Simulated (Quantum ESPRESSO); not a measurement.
# FeAgO2: parallel and opposed starts, part 2 of 2

A self-consistent run ends on one state, which hangs on the start. Several orders of FeAgO2 are started in Quantum ESPRESSO and their energies compared.

Quantum ESPRESSO 7.5; LDA; plane waves with GBRV 1.5 LDA potentials, no spin-orbit coupling.

So far. Step 3 (Run 2, typed as antiferro q=(1/2,1/2,1/2) +−): After 36 cycles the residual stands at 0.0018.

### Step 4. Run 3, typed as antiferro q=(0,0,1/2) +−

This order needs a doubled cell of 8 atoms.

File pw.in:

```
&CONTROL
  calculation = 'scf'
  prefix = 'pwscf'
  outdir = './tmp'
  pseudo_dir = './pseudo'
  disk_io = 'nowf'
/
&SYSTEM
  ibrav = 0
  nat = 8
  ntyp = 4
  ecutwfc = 40
  ecutrho = 280
  nbnd = 60
  occupations = 'smearing'
  smearing = 'fd'
  degauss = 0.00367493
  nspin = 2
  starting_magnetization(1) = 0.25
  starting_magnetization(2) = -0.25
  starting_magnetization(3) = 0
  starting_magnetization(4) = 0
/
&ELECTRONS
  conv_thr = 1.6d-08
  electron_maxstep = 150
  mixing_beta = 0.3
/
ATOMIC_SPECIES
Fe1    55.8450 fe_lda_v1.5.uspp.F.UPF
Fe2    55.8450 fe_lda_v1.5.uspp.F.UPF
Ag    107.8682 ag_lda_v1.4.uspp.F.UPF
O      15.9990 o_lda_v1.2.uspp.F.UPF
CELL_PARAMETERS angstrom
   1.5195500000    0.8773126015    6.1966666667
  -1.5195500000    0.8773126015    6.1966666667
   0.0000000000   -3.5092504062   12.3933333334
ATOMIC_POSITIONS crystal
Fe1     0.5000000000    0.5000000000    0.2500000000
Fe2     0.5000000000    0.5000000000    0.7500000000
Ag      0.0000000000    0.0000000000    0.0000000000
Ag      0.0000000000    0.0000000000    0.5000000000
O       0.1112000000    0.1112000000    0.0556000000
O       0.1112000000    0.1112000000    0.5556000000
O       0.8888000000    0.8888000000    0.4444000000
O       0.8888000000    0.8888000000    0.9444000000
K_POINTS automatic
8 8 4 0 0 0
```

The run is started by

```sh
$ OMP_NUM_THREADS=1 mpirun -n 4 pw.x -nk 4 -in pw.in > pw.out
```

The program printed:

```text
     [... lines left out ...]
Program PWSCF v.7.5 starts
     [... lines left out ...]
     number of atoms/cell      =            8
     [... lines left out ...]
     number of electrons       =        94.00
     number of Kohn-Sham states=           60
     kinetic-energy cutoff     =      40.0000  Ry
     charge density cutoff     =     280.0000  Ry
     scf convergence threshold =      1.6E-08
     [... lines left out ...]
      4 Sym. Ops., with inversion, found ( 2 have fractional translation)
     [... lines left out ...]
     number of k points=    78  Fermi-Dirac smearing, width (Ry)=  0.0037
     [... lines left out ...]
     iteration # 23     ecut=    40.00 Ry     beta= 0.30
     [... lines left out ...]
     Magnetic moment per site  (integrated on atomic sphere of radius R)
     atom   1 (R=0.130)  charge= 13.1762  magn=  3.4329
     atom   2 (R=0.130)  charge= 13.1762  magn= -3.4328
     atom   3 (R=0.132)  charge= 15.3258  magn=  0.0000
     atom   4 (R=0.132)  charge= 15.3258  magn=  0.0000
     atom   5 (R=0.130)  charge=  5.5083  magn=  0.0727
     atom   6 (R=0.130)  charge=  5.5083  magn= -0.0727
     atom   7 (R=0.130)  charge=  5.5083  magn=  0.0727
     atom   8 (R=0.130)  charge=  5.5083  magn= -0.0727
     [... lines left out ...]
     the Fermi energy is    11.4897 ev
!    total energy              =   -1221.03584242 Ry
     estimated scf accuracy    <          5.8E-09 Ry
     smearing contrib. (-TS)   =      -0.00223138 Ry
     [... lines left out ...]
     total magnetization       =     0.00 Bohr mag/cell
     absolute magnetization    =     7.78 Bohr mag/cell
     convergence has been achieved in  23 iterations
```

It took 13 min on 4 MPI ranks of Arm Neoverse V2, shared host; peak memory 1.2 GiB; 53 min of CPU time.

Spin moment in the atom's sphere by atom:

| atom | spin moment in the atom's sphere (μB) |
| --- | --- |
| Fe1 | 3.43 |
| Fe2 | -3.43 |
| Ag3 | 0.00 |
| Ag4 | 0.00 |
| O5 | 0.07 |
| O6 | -0.07 |
| O7 | 0.07 |
| O8 | -0.07 |

Read from the output:

* smearing term TS: 0.03036 eV
* magnetization: 0 μB
* absolute magnetization: 7.783 μB
* final state: antiferromagnetic

### Step 5. Run 4, typed as no spin polarisation

File pw.in:

```
&CONTROL
  calculation = 'scf'
  prefix = 'pwscf'
  outdir = './tmp'
  pseudo_dir = './pseudo'
  disk_io = 'nowf'
/
&SYSTEM
  ibrav = 0
  nat = 4
  ntyp = 3
  ecutwfc = 40
  ecutrho = 280
  nbnd = 32
  occupations = 'smearing'
  smearing = 'fd'
  degauss = 0.00367493
/
&ELECTRONS
  conv_thr = 8d-09
  electron_maxstep = 150
  mixing_beta = 0.3
/
ATOMIC_SPECIES
Fe     55.8450 fe_lda_v1.5.uspp.F.UPF
Ag    107.8682 ag_lda_v1.4.uspp.F.UPF
O      15.9990 o_lda_v1.2.uspp.F.UPF
CELL_PARAMETERS angstrom
   1.5195500000    0.8773126015    6.1966666667
  -1.5195500000    0.8773126015    6.1966666667
   0.0000000000   -1.7546252031    6.1966666667
ATOMIC_POSITIONS crystal
Fe      0.5000000000    0.5000000000    0.5000000000
Ag      0.0000000000    0.0000000000    0.0000000000
O       0.1112000000    0.1112000000    0.1112000000
O       0.8888000000    0.8888000000    0.8888000000
K_POINTS automatic
8 8 8 0 0 0
```

The program printed:

```text
     [... lines left out ...]
Program PWSCF v.7.5 starts
     [... lines left out ...]
     number of atoms/cell      =            4
     [... lines left out ...]
     number of electrons       =        47.00
     number of Kohn-Sham states=           32
     kinetic-energy cutoff     =      40.0000  Ry
     charge density cutoff     =     280.0000  Ry
     scf convergence threshold =      8.0E-09
     [... lines left out ...]
     12 Sym. Ops., with inversion, found
     [... lines left out ...]
     number of k points=    65  Fermi-Dirac smearing, width (Ry)=  0.0037
     [... lines left out ...]
     iteration # 17     ecut=    40.00 Ry     beta= 0.30
     [... lines left out ...]
     the Fermi energy is    11.2057 ev
!    total energy              =    -610.49001933 Ry
     estimated scf accuracy    <          5.0E-11 Ry
     smearing contrib. (-TS)   =      -0.00517408 Ry
     [... lines left out ...]
     convergence has been achieved in  17 iterations
```

Run time: 64 s. Hardware: 4 MPI ranks; peak memory 0.42 GiB; 4.3 min of CPU time.

Read from the output:

```yaml
smearing_term_ts: 0.07040 eV
final_state: non-magnetic (no spin polarisation)
```

### Step 6. Energies of the orders

An order is kept where moments of 0.15 μB or more survive with the typed signs; meshes match where a doubled cell samples the same k points as the first cell.

Orders:

| start | final state | typed order kept | energy over the lowest (meV a seeded atom) | largest site moment (μB) | net moment (μB a cell of the first run) | mesh matched | CPU time (s) |
| --- | --- | --- | --- | --- | --- | --- | --- |
| ferro + | ferromagnetic | yes | 123.7 | 3.363 | 4.186 | yes | 706.4 |
| antiferro q=(0,0,1/2) +- | antiferromagnetic | yes | 0 | 3.433 | 0 | yes | 3197 |
| no spin polarisation | non-magnetic | - | 379.6 | 0 | 0 | yes | 255.6 |

### Step 7. Results

| Quantity | Value |
| --- | --- |
| lowest state found | antiferromagnetic (from antiferro q=(0,0,1/2) +-) |
| largest site moment | 3.43 μB |
| next state with moments | ferromagnetic, 124 meV a seeded atom higher |
| state without moments | 380 meV a seeded atom higher |

Only these 3 starts were compared; other wavevectors, canted and longer-period orders were not. 1 further start did not converge. No Hubbard term acts here. In such compounds local and semilocal functionals without one often delocalise the d electrons, and can shrink or lose moments and miss the size, sign and order of the couplings. The smearing term is large for its width, so states at the Fermi level are partly filled: at this level the cell is a metal or has a gap of a few widths at most.

[Logs and program files are shortened in this print: banners, set-up blocks, solver, clock and traceback lines can be left out without a mark of their own.]

[Logs are printed without paths, hosts, clocks, repeated set-up lines and the standing remarks that a program may print on its own settings, such as how far it seeks lower states.]

[Hosts, paths, dates, database ids (printed as entryN), source tags and the programs' standing remarks are cut or masked in the printed files.]

[Where a cell is said to come from a database of computed structures, the database is the Materials Project.]
